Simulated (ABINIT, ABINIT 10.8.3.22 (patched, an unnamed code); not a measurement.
# SrCl2 (Fm-3m): one start, several treatments of the self-energy

Wanted: the gap of SrCl2 (Fm-3m) under several approximations, with cost.

Method: PBE and many-body steps on it, plane waves, in ABINIT 10.8.3.22 (patched build).

Most raw output is cut from this account.

## Step 1: The structure

It takes space group Fm-3m (No. 225, cubic). The conventional cell has a = 6.977 Å, b = 6.977 Å, c = 6.977 Å, α = 90.00°, β = 90.00°, γ = 90.00°. Nearest to Sr lie 8 Cl at 3.02 Å. Cl has 4 Sr at 3.02 Å nearest. Farther neighbours and most contacts between anions are not listed.

Coordinates:

```cif
data_structure
_symmetry_space_group_name_H-M 'P 1'
_symmetry_Int_Tables_number 1
_cell_length_a 4.9333
_cell_length_b 4.9333
_cell_length_c 4.9333
_cell_angle_alpha 60.000
_cell_angle_beta 60.000
_cell_angle_gamma 60.000
_cell_volume 84.90
loop_
_atom_site_label
_atom_site_type_symbol
_atom_site_fract_x
_atom_site_fract_y
_atom_site_fract_z
_atom_site_occupancy
Sr1 Sr 0.00000 0.00000 0.00000 1
Cl2 Cl 0.25000 0.25000 0.25000 1
Cl3 Cl 0.75000 0.75000 0.75000 1
```

The cell and positions come from the Crystallography Open Database and are kept as given unless a step says otherwise.

## Step 2: Empty states on the mesh, 2×2×2 mesh, 163 bands

This step: ABINIT 10.8.3.22 (patched build); DFT, PBE, plane waves, norm-conserving pseudopotentials.

The sums over transitions need many empty states on a uniform mesh; this step solves for them.

The input, run.abi:

```
acell 3*1.0 Angstrom
rprim 
  -0.000000000000 3.488350000000 3.488350000000
  3.488350000000 -0.000000000000 3.488350000000
  3.488350000000 3.488350000000 -0.000000000000
ntypat 2
znucl 38 17
natom 3
typat 1 2 2
xred 
  0.000000000000 0.000000000000 0.000000000000
  0.250000000000 0.250000000000 0.250000000000
  0.750000000000 0.750000000000 0.750000000000
pp_dirpath "pseudos"
pseudos "Sr.upf, Cl.upf"
ecut 28
ngkpt 2 2 2
nshiftk 1
shiftk 0 0 0
kptopt 1
chksymbreak 0
iscf -2
irdden 1
istwfk *1
nband 163
nbdbuf 14
tolwfr 1e-09
nstep 60
prtvol 0
indata_prefix "in"
outdata_prefix "out"
tmpdata_prefix "tmp"
```

Run with:

```
> abinit run.abi > log
```

It took 78 s on 1 MPI rank of Arm Neoverse V1, shared host; peak memory 0.11 GiB.

Numbers from this step:

* gap: 5.343 eV
* k of the valence top: 0.5, 0.5, 0
* k of the conduction bottom: 0, 0, 0
* least direct gap: 5.512 eV
* k points computed: 3
* lowest point of the top converged band, above the valence top: 73.8969 eV

On this mesh the gap is 5.343 eV.

The density comes from a self-consistent run that is not shown.

## Step 3: Screening, 2×2×2 mesh, 68 bands, screening to 114.3 eV

The RPA dielectric matrix is built and inverted for each q.

This step: RPA screening on PBE, plane waves, norm-conserving pseudopotentials.

run.abi, as its differences from that of step 2:

```diff
@@ -21,10 +21,11 @@
 chksymbreak 0
-iscf -2
-irdden 1
 istwfk *1
-nband 163
-nbdbuf 14
-tolwfr 1e-09
-nstep 60
-prtvol 0
+occopt 1
+irdwfk 1
+optdriver 3
+nband 68
+ecuteps 4.2
+inclvkb 2
+awtr 1
+symchi 1
 indata_prefix "in"
```

Run with:

```
> abinit run.abi > log
```

It took 10 s on 1 MPI rank; peak memory 0.2 GiB.

This step gave:

| Property | Result |
| --- | --- |
| ε∞ with local fields, on this mesh, along the program's q direction | 2.864 |
| the same without local fields | 3.370 |
| plasma frequency | 19.74 eV |
| plane waves in the screening matrix | 259 |

Local fields lower ε∞ by 15 %. On a Γ-centred mesh this coarse the value itself is usually too large, while a short band sum pulls it down.

## Step 4: G0W0, Godby-Needs plasmon pole

The self-energy is evaluated for the states that the input lists, and the levels follow from it, in one-shot runs by the linearised quasiparticle equation.

This step: G0W0 on PBE, plane waves, norm-conserving pseudopotentials.

run.abi, as its differences from that of step 3:

```diff
@@ -24,8 +24,17 @@
 irdwfk 1
-optdriver 3
+optdriver 4
 nband 68
+gwcalctyp 0
+ecutsigx 28
+symsigma 1
+nkptgw 2
+kptgw 
+  0.5000000000 0.5000000000 0.0000000000
+  0.0000000000 0.0000000000 0.0000000000
+bdgw 
+  10 14
+  10 15
 ecuteps 4.2
-inclvkb 2
-awtr 1
-symchi 1
+irdscr 1
+ppmodel 1
 indata_prefix "in"
```

Run with:

```
> abinit run.abi > log
```

Elapsed: 12 s, on 1 MPI rank; peak memory 0.22 GiB.

Numbers from this step:

```
G0W0 gap on the points computed              : 7.261 eV
starting gap on the mesh                     : 5.343 eV
k of the valence top                         : 0.5, 0.5, 0
k of the conduction bottom                   : 0, 0, 0
Z at the valence top                         : 0.811
Z at the conduction bottom                   : 0.864
least direct G0W0 gap on the computed points : 7.663 eV
```

The gap on the mesh goes from 5.34 eV to 7.26 eV, a correction of +1.92 eV.

## Step 5: G0W0, Hybertsen-Louie plasmon pole

run.abi, as its differences from that of step 4:

```diff
@@ -38,3 +38,3 @@
 irdscr 1
-ppmodel 1
+ppmodel 2
 indata_prefix "in"
```

Run with:

```
> abinit run.abi > log
```

The job ended after 11 s (1 MPI rank; peak memory 0.22 GiB).

This step gave:

```
G0W0 gap on the points computed              : 7.363 eV
starting gap on the mesh                     : 5.343 eV
k of the valence top                         : 0.5, 0.5, 0
k of the conduction bottom                   : 0, 0, 0
Z at the valence top                         : 0.847
Z at the conduction bottom                   : 0.888
least direct G0W0 gap on the computed points : 7.773 eV
```

Against G0W0 in ABINIT (2×2×2 mesh, 68 bands, screening to 114.3 eV, Godby-Needs plasmon pole), the gap moves by +0.102 eV.

## Step 6: G0W0, Engel-Farid plasmon pole

run.abi, as its differences from that of step 5:

```diff
@@ -38,3 +38,3 @@
 irdscr 1
-ppmodel 2
+ppmodel 4
 indata_prefix "in"
```

Run with:

```
> abinit run.abi > log
```

Wall time 5.8 s (1 MPI rank); peak memory 0.21 GiB.

This step gave:

| Quantity | Value |
| --- | --- |
| G0W0 gap on the points computed | 7.318 eV |
| starting gap on the mesh | 5.343 eV |
| k of the valence top | 0.5, 0.5, 0 |
| k of the conduction bottom | 0, 0, 0 |
| least direct G0W0 gap on the computed points | 7.724 eV |

Against G0W0 in ABINIT (2×2×2 mesh, 68 bands, screening to 114.3 eV, Godby-Needs plasmon pole), the gap moves by +0.057 eV.

## Step 7: One-shot COHSEX

This step: one-shot COHSEX on PBE, plane waves, norm-conserving pseudopotentials.

run.abi, as its differences from that of step 6:

```diff
@@ -26,3 +26,3 @@
 nband 68
-gwcalctyp 0
+gwcalctyp 7
 ecutsigx 28
@@ -38,3 +38,2 @@
 irdscr 1
-ppmodel 4
 indata_prefix "in"
```

Run with:

```
> abinit run.abi > log
```

Run time: 3.2 s. Hardware: 1 MPI rank; peak memory 0.19 GiB.

This step gave:

| Property | Result |
| --- | --- |
| quasiparticle gap on the points computed | 8.562 eV |
| starting gap on the mesh | 5.343 eV |
| k of the valence top | 0.5, 0.5, 0 |
| k of the conduction bottom | 0, 0, 0 |
| least direct quasiparticle gap on the computed points | 8.947 eV |

Against G0W0 in ABINIT (2×2×2 mesh, 68 bands, screening to 114.3 eV, Godby-Needs plasmon pole), the gap moves by +1.301 eV.

## Step 8: One-shot Hartree-Fock

This step: one-shot Hartree-Fock on PBE, plane waves, norm-conserving pseudopotentials.

run.abi, as its differences from that of step 7:

```diff
@@ -25,4 +25,4 @@
 optdriver 4
-nband 68
-gwcalctyp 7
+nband 16
+gwcalctyp 5
 ecutsigx 28
@@ -36,4 +36,4 @@
   10 15
-ecuteps 4.2
-irdscr 1
+ixc_sigma 40
+fftgw 31
 indata_prefix "in"
```

Run with:

```
> abinit run.abi > log
```

Elapsed: 2.9 s, on 1 MPI rank; peak memory 0.18 GiB.

Numbers from this step:

* quasiparticle gap on the points computed: 13.16 eV
* starting gap on the mesh: 5.343 eV
* k of the valence top: 0.5, 0.5, 0
* k of the conduction bottom: 0, 0, 0
* least direct quasiparticle gap on the computed points: 13.61 eV

Against G0W0 in ABINIT (2×2×2 mesh, 68 bands, screening to 114.3 eV, Godby-Needs plasmon pole), the gap moves by +5.900 eV.

## Step 9: Screening, 2×2×2 mesh, 68 bands, screening to 114.3 eV

This step: RPA screening on PBE, plane waves, norm-conserving pseudopotentials.

run.abi, as its differences from that of step 8:

```diff
@@ -24,16 +24,14 @@
 irdwfk 1
-optdriver 4
-nband 16
-gwcalctyp 5
-ecutsigx 28
-symsigma 1
-nkptgw 2
-kptgw 
-  0.5000000000 0.5000000000 0.0000000000
-  0.0000000000 0.0000000000 0.0000000000
-bdgw 
-  10 14
-  10 15
-ixc_sigma 40
-fftgw 31
+optdriver 3
+nband 68
+ecuteps 4.2
+inclvkb 2
+awtr 1
+symchi 1
+gwcalctyp 2
+nfreqre 16
+freqremax 40 eV
+nfreqim 8
+spmeth 1
+nomegasf 120
 indata_prefix "in"
```

Run with:

```
> abinit run.abi > log
```

It took 13 s on 1 MPI rank; peak memory 0.34 GiB.

Numbers from this step:

| Quantity | Value |
| --- | --- |
| ε∞ with local fields, on this mesh, along the program's q direction | 2.866 |
| the same without local fields | 3.374 |
| plasma frequency | 19.74 eV |
| plane waves in the screening matrix | 259 |

## Step 10: G0W0, contour deformation

This step: G0W0 on PBE, plane waves, norm-conserving pseudopotentials.

run.abi, as its differences from that of step 9:

```diff
@@ -24,14 +24,16 @@
 irdwfk 1
-optdriver 3
+optdriver 4
 nband 68
+gwcalctyp 2
+ecutsigx 28
+symsigma 1
+nkptgw 2
+kptgw 
+  0.5000000000 0.5000000000 0.0000000000
+  0.0000000000 0.0000000000 0.0000000000
+bdgw 
+  10 14
+  10 15
 ecuteps 4.2
-inclvkb 2
-awtr 1
-symchi 1
-gwcalctyp 2
-nfreqre 16
-freqremax 40 eV
-nfreqim 8
-spmeth 1
-nomegasf 120
+irdscr 1
 indata_prefix "in"
```

Run with:

```
> abinit run.abi > log
```

Wall time 8 s (1 MPI rank); peak memory 0.29 GiB.

This step gave:

```
G0W0 gap on the points computed              : 7.252 eV
starting gap on the mesh                     : 5.343 eV
k of the valence top                         : 0.5, 0.5, 0
k of the conduction bottom                   : 0, 0, 0
least direct G0W0 gap on the computed points : 7.65 eV
```

Against G0W0 in ABINIT (2×2×2 mesh, 68 bands, screening to 114.3 eV, Godby-Needs plasmon pole), the gap moves by −0.009 eV.

## Step 11: The runs together

Times are wall times on 1 MPI rank of Arm Neoverse V1, shared host, good to a factor of about two. A run's time includes the screening step that it read.

| run | mesh | bands | screening cutoff (eV) | DFT gap (eV) | gap on the mesh (eV) | direct (eV) | ε∞ used | time |
| --- | --- | --- | --- | --- | --- | --- | --- | --- |
| G0W0, Godby-Needs plasmon pole | 2×2×2 | 68 | 114.3 | 5.343 | 7.261 | 7.663 | 2.86 | 22 s |
| G0W0, Hybertsen-Louie plasmon pole | 2×2×2 | 68 | 114.3 | 5.343 | 7.363 | 7.773 | 2.86 | 22 s |
| G0W0, Engel-Farid plasmon pole | 2×2×2 | 68 | 114.3 | 5.343 | 7.318 | 7.724 | 2.86 | 16 s |
| one-shot COHSEX | 2×2×2 | 68 | 114.3 | 5.343 | 8.562 | 8.947 | 2.86 | 14 s |
| one-shot Hartree-Fock | 2×2×2 | - | - | 5.343 | 13.161 | 13.613 | - | 2.9 s |
| G0W0, contour deformation | 2×2×2 | 68 | 114.3 | 5.343 | 7.252 | 7.650 | 2.87 | 21 s |

## Step 12: Summary of results

```yaml
g0w0_godby_needs_plasmon_pole: 7.261 eV
g0w0_hybertsen_louie_plasmon_pole: 7.363 eV
g0w0_engel_farid_plasmon_pole: 7.318 eV
one_shot_cohsex: 8.562 eV
one_shot_hartree_fock: 13.161 eV
g0w0_contour_deformation: 7.252 eV
known_limits: not at the basis limit; no spin-orbit coupling; coarse k mesh
```

G0W0, Hybertsen-Louie plasmon pole: +0.102 eV against G0W0, Godby-Needs plasmon pole. G0W0, Engel-Farid plasmon pole: +0.057 eV against G0W0, Godby-Needs plasmon pole. One-shot COHSEX: +1.301 eV against G0W0, Godby-Needs plasmon pole. One-shot Hartree-Fock: +5.900 eV against G0W0, Godby-Needs plasmon pole. G0W0, contour deformation: −0.009 eV against G0W0, Godby-Needs plasmon pole. Bare exchange alone opens the gap to 13.16 eV; against G0W0, correlation takes back 5.90 eV. Static COHSEX lies above G0W0: it lacks the factor Z and overstates the Coulomb hole of the filled states. Bands and cutoff are finite, so the gap is not at the basis limit. The miss can reach some tenths of an eV and take either sign; the mesh is an error of its own. In the G0W0 runs levels were corrected at 2 k points alone, so a gap called «on the mesh» is the least over those, and an edge elsewhere would be missed. The 2×2×2 mesh is coarse for this cell, which bears on the long-range parts of exchange and screening. The many-body steps are scalar-relativistic: spin-orbit coupling is not in them.

[Paths, hosts, dates, memory and timing lines, banners, echoed tables and standing remarks are left out of the program output.]

[Logs are printed without paths, hosts, clocks, repeated set-up lines and the standing remarks that a program may print on its own settings, such as how far it seeks lower states.]

[Runs of the session that timed out or met a known fault of the program may be left out.]

[Hosts, paths, dates, database ids (printed as entryN), source tags and the programs' standing remarks are cut or masked in the printed files.]

[G0W0 gaps are taken among the corrected bands and points alone; a level outside them can change the order at an edge.]

[Where the unnamed code stands beside ABINIT at settings called matched, ABINIT's density can come from a denser mesh and the files from another edition; pairs whose starting gaps differed by over 0.03 eV were left out, so agreement reads better than it is.]
